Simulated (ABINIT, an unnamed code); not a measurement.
# Quasiparticle gap of TlBr (Pm-3m) in ABINIT, part 3 of 3

Wanted: ground state, empty states, screening and self-energy for TlBr (Pm-3m).

ABINIT 10.8.3; PBE and many-body steps on it, plane waves. Known limits of the many-body steps: not at the basis limit; no spin-orbit coupling; coarse k mesh.

So far. Step 4 (Empty states on the mesh, 4×4×4 mesh, 846 bands): On this mesh the gap is 1.862 eV. Step 5 (Screening, 4×4×4 mesh, 838 bands, screening to 381 eV): Local fields lower ε∞ by 14 %. On a Γ-centred mesh this coarse the value itself is usually too large, while a short band sum pulls it down.

### 6. Self-energy, 4×4×4 mesh, 838 bands, screening to 381 eV

The self-energy is evaluated for the states that the input lists, and the levels follow from it, in one-shot runs by the linearised quasiparticle equation.

This step: G0W0 on PBE, plane waves, norm-conserving pseudopotentials.

File run.abi:

```
acell 3*1.0 Angstrom
rprim 
  3.980000000000 0.000000000000 0.000000000000
  0.000000000000 3.980000000000 0.000000000000
  0.000000000000 0.000000000000 3.980000000000
ntypat 2
znucl 81 35
natom 2
typat 1 2
xred 
  0.000000000000 0.000000000000 0.000000000000
  0.500000000000 0.500000000000 0.500000000000
pp_dirpath "pseudos"
pseudos "Tl.upf, Br.upf"
ecut 34
ngkpt 4 4 4
nshiftk 1
shiftk 0 0 0
kptopt 1
chksymbreak 0
istwfk *1
occopt 1
irdwfk 1
optdriver 4
nband 838
gwcalctyp 0
ecutsigx 34
symsigma 1
nkptgw 2
kptgw 
  0.5000000000 0.0000000000 0.0000000000
  0.0000000000 0.0000000000 0.0000000000
bdgw 
  17 22
  17 21
ecuteps 14
irdscr 1
ppmodel 1
indata_prefix "in"
outdata_prefix "out"
tmpdata_prefix "tmp"
```

Command:

```
$ OMP_NUM_THREADS=1 mpirun -n 8 abinit run.abi > log
```

Numbers of over 12 decimals in the logs are rounded to 6 here.

Output:

```text
.Version 10.8.3 of ABINIT. v10.8.2 released Aug 2026.

 Symmetries : space group Pm -3 m (#221); Bravais cP (primitive cubic)
[... echo of the input left out ...]
== DATASET  1 ==================================================================
-   mpi_nproc: 8, omp_nthreads: 1 (-1 if OMP is not activated)

--- !DatasetInfo
iteration_state: {dtset: 1, }
dimensions: {natom: 2, nkpt: 10, mband: 838, nsppol: 1, nspinor: 1, nspden: 1, mpw: 4068, }
cutoff_energies: {ecut:  34.0, pawecutdg:  -1.0, }
electrons: {nelect:   3.80000000E+01, charge:   0.00000000E+00, occopt:   1.00000000E+00, tsmear:   1.00000000E-02, }

 SIGMA: Calculation of the GW corrections

 Based on a program developped by R.W. Godby, V. Olevano, G. Onida, and L. Reining.
 Incorporated in ABINIT by V. Olevano, G.-M. Rignanese, and M. Torrent.
.Using double precision arithmetic ; gwpc =  8

[... cell and pseudopotentials left out ...]
--------------------------------------------------------------------------------

 ==== K-mesh for the wavefunctions ====
 Number of points in the irreducible wedge :    10
[... list of points left out ...]
 Together with 48 symmetry operations and time-reversal symmetry
 yields    64 points in the full Brillouin Zone.

 ==== Q-mesh for screening function ====
 Number of points in the irreducible wedge :    10
[... list of points left out ...]
 Together with 48 symmetry operations and time-reversal symmetry
 yields    64 points in the full Brillouin Zone.

 vcoul_init : cutoff-mode = AUXILIARY_FUNCTION
 q-points for optical limit:   1
     1)      0.000010    0.000020    0.000030
 setmesh: FFT mesh size selected  =    40x   40x   40
          total number of points  =        64000

 Number of electrons calculated from density =   38.0000; Expected =   38.0000
 average of density, n =  0.089318
 r_s =    1.3878
 omega_plasma =   28.8287 [eV]

 === KS Band Gaps ===
  >>>> For spin  1
   Minimum direct gap =   1.8625 [eV], located at k-point      :   0.5000  0.0000  0.0000
   Fundamental gap    =   1.8625 [eV], Top of valence bands at :   0.5000  0.0000  0.0000
                                       Bottom of conduction at :   0.5000  0.0000  0.0000
 SIGMA fundamental parameters:
 PLASMON POLE MODEL  1
 number of plane-waves for SigmaX                 3959
 number of plane-waves for SigmaC and W           1045
 number of plane-waves for wavefunctions          3959
 number of bands                                   838
 number of independent spin polarizations            1
 number of spinorial components                      1
 number of k-points in IBZ                          10
 number of q-points in IBZ                          10
 number of symmetry operations                      48
 number of k-points in BZ                           64
 number of q-points in BZ                           64
 number of frequencies for dSigma/dE                 9
 frequency step for dSigma/dE [eV]                0.25
 number of omega for Sigma on real axis              0
 max omega for Sigma on real axis  [eV]           0.00
 zcut for avoiding poles [eV]                     0.10

 EPSILON^-1 parameters (SCR file):
 dimension of the eps^-1 matrix on file           1045
 dimension of the eps^-1 matrix used              1045
 number of plane-waves for wavefunctions          3959
 number of bands                                   838
 number of q-points in IBZ                          10
 number of frequencies                               2
 number of real frequencies                          1
 number of imag frequencies                          1

 matrix elements of self-energy operator (all in [eV])

 Perturbative Calculation

--- !SelfEnergy_ee
iteration_state: {dtset: 1, }
kpoint     : [   0.500,    0.000,    0.000, ]
spin       : 1
KS_gap     :    1.862
QP_gap     :    3.607
Delta_QP_KS:    1.745
data: !SigmaeeData |
     Band     E0 <VxcDFT>   SigX SigC(E0)      Z dSigC/dE  Sig(E)    E-E0       E
       17   3.024 -14.779 -19.802   2.374   0.794  -0.259 -16.882  -2.104   0.920
       18   3.024 -14.779 -19.802   2.374   0.794  -0.259 -16.882  -2.104   0.920
       19   3.826 -14.940 -18.381   1.218   0.806  -0.240 -16.733  -1.793   2.033
       20   5.688  -9.447  -6.169  -3.337   0.832  -0.202  -9.496  -0.048   5.640
       21   9.598 -10.016  -5.523  -4.067   0.825  -0.213  -9.665   0.351   9.949
       22   9.598 -10.016  -5.523  -4.067   0.825  -0.213  -9.665   0.351   9.949

--- !SelfEnergy_ee
iteration_state: {dtset: 1, }
kpoint     : [   0.000,    0.000,    0.000, ]
spin       : 1
KS_gap     :    8.321
QP_gap     :   10.472
Delta_QP_KS:    2.152
data: !SigmaeeData |
     Band     E0 <VxcDFT>   SigX SigC(E0)      Z dSigC/dE  Sig(E)    E-E0       E
       17   2.525 -13.885 -18.874   2.420   0.793  -0.261 -15.922  -2.036   0.489
       18   2.525 -13.885 -18.874   2.420   0.793  -0.261 -15.922  -2.036   0.489
       19   2.525 -13.885 -18.874   2.420   0.793  -0.261 -15.922  -2.036   0.489
       20  10.846  -8.544  -4.214  -4.191   0.828  -0.208  -8.429   0.115  10.961
       21  10.846  -8.544  -4.214  -4.191   0.828  -0.208  -8.429   0.115  10.961

== END DATASET(S) ==============================================================
================================================================================

 -outvars: echo values of variables after computation  --------
           etotal      0.0000000000E+00
            nband         838
             nkpt          10
          spgroup         221
 [... the other variables as echoed above ...]

 Calculation completed.
```

Numbers from this step:

```yaml
g0w0_gap_on_the_points_computed: 3.607 eV
starting_gap_on_the_mesh: 1.862 eV
k_of_the_valence_top: 0.5, 0, 0
k_of_the_conduction_bottom: 0.5, 0, 0
z_at_the_valence_top: 0.806
z_at_the_conduction_bottom: 0.832
least_direct_g0w0_gap_on_the_computed_points: 3.607 eV
```

The gap on the mesh goes from 1.86 eV to 3.61 eV, a correction of +1.74 eV.

Limits: finite bands, cutoff and mesh; no spin-orbit coupling; coarse k mesh. v1 is the top filled band, c1 the lowest empty one. The levels before and after the correction (eV, zero at the valence-band top of each column):

```tsv
	conduction bottom	valence top
Kohn-Sham	1.86	0.00
G0W0	3.61	0.00
```

```tsv
	level	energy (eV)
Kohn-Sham	(0.5 0 0) v3-v2	-0.802
Kohn-Sham	(0.5 0 0) v1	0.000
Kohn-Sham	(0.5 0 0) c1	1.862
Kohn-Sham	(0.5 0 0) c2-c3	5.772
G0W0	(0.5 0 0) v3-v2	-1.113
G0W0	(0.5 0 0) v1	0.000
G0W0	(0.5 0 0) c1	3.607
G0W0	(0.5 0 0) c2-c3	7.916
```

### 8. Outcome

```
PBE gap              : 1.86 eV, direct
G0W0 gap on the mesh : 3.61 eV
GW settings          : 4×4×4 mesh, 838 bands, screening to 381 eV, Godby-Needs plasmon pole
known limits         : not at the basis limit; no spin-orbit coupling; coarse k mesh
```

In words: G0W0 moves the gap on the mesh from 1.86 eV to 3.61 eV (+1.74 eV), with Z of 0.81 and 0.83 at the edges. Local fields lower the RPA ε∞ on this mesh from 7.56 to 6.53; a Γ-centred mesh this coarse tends to raise both, most where the direct gap is narrow, while a short band sum lowers them. Only 2 of the mesh's irreducible points were corrected, so a valley elsewhere could overtake. The dearest step here is «screening». Bands and cutoff are finite, so the gap is not at the basis limit. The miss can reach some tenths of an eV and take either sign; the mesh is an error of its own. In the G0W0 run levels were corrected at 2 k points alone, so a gap called «on the mesh» is the least over those, and an edge elsewhere would be missed. The 4×4×4 mesh is coarse for this cell, which bears on the long-range parts of exchange and screening. Where an edge is built on 6p states of lead, bismuth or thallium, scalar-relativistic gaps usually stand too wide, by a few tenths to over one eV. The many-body steps are scalar-relativistic: spin-orbit coupling is not in them.

[Paths, hosts, dates, memory and timing lines, banners, echoed tables and standing remarks are left out of the program output.]

[Logs are printed without paths, hosts, clocks, repeated set-up lines and the standing remarks that a program may print on its own settings, such as how far it seeks lower states.]

[Runs of the session that timed out or met a known fault of the program may be left out.]

[Hosts, paths, dates, database ids (printed as entryN), source tags and the programs' standing remarks are cut or masked in the printed files.]

[G0W0 gaps are taken among the corrected bands and points alone; a level outside them can change the order at an edge.]

[Where the unnamed code stands beside ABINIT at settings called matched, ABINIT's density can come from a denser mesh and the files from another edition; pairs whose starting gaps differed by over 0.03 eV were left out, so agreement reads better than it is.]
